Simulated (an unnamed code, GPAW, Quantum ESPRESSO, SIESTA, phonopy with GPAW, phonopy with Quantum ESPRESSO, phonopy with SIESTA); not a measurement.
Consider ZnS, space group F-43m.

```
Zn S
1.0
    -2.72180    0.00000    2.72180
     0.00000    2.72180    2.72180
    -2.72180    2.72180    0.00000
Zn S
1 1
Direct
  0.25000 0.25000 0.25000
  0.00000 0.00000 0.00000
```

Method: DFT PBE, scalar-relativistic, plane waves, PAW (unnamed code). Settings: cutoff 420 eV, 8×8×8 k-mesh, fixed occupations.

No LO-TO term; unit eigenvectors of the mass-weighted matrix.

The database entry behind the starting cell differs from later determinations by our own check (about 0.1 % short), so it need not match the best structure at ambient conditions.

**Question.** Predict the vibrational modes at Γ.

2 atoms give 6 modes, of which three are translations at zero and 3 are optical. In the optical mode the centre of mass rests, so S takes the share M(Zn)/(M(S) + M(Zn)) = 67 % of the kinetic energy. The highest mode in this list at Γ, 260.0 cm⁻¹, has its largest share on S (67 % of the kinetic energy).

Modes at Γ, with each element's share of the kinetic energy:

```csv
mode,frequency (cm⁻¹),symmetry,Zn %,S %
1,0.0,T2,67,33
2,0.0,T2,67,33
3,0.0,T2,67,33
4,260.0,T2,33,67
5,260.0,T2,33,67
6,260.0,T2,33,67
```

Displacements in mode 6 (260.0 cm⁻¹), the largest set to 1:
```
Zn1  0.00 -0.49  0.00
S2   0.00  1.00  0.00
```

Cost of the run (unnamed code, DFPT phonons, PBE, ZnS, 2 atoms, k-mesh 8×8×8, cutoff 420 eV): 14 s of wall time on 2 threads of AMD EPYC 9R14 (Zen 4), shared host.

[Host names and launcher messages were left out of these logs when they were recorded.]

[Logs are printed without paths, hosts, clocks, repeated set-up lines and the standing remarks that a program may print on its own settings, such as how far it seeks lower states.]

[Hosts, paths, dates, database ids (printed as entryN), source tags and the programs' standing remarks are cut or masked in the printed files.]

[This study's Quantum ESPRESSO runs used version 7.5.]
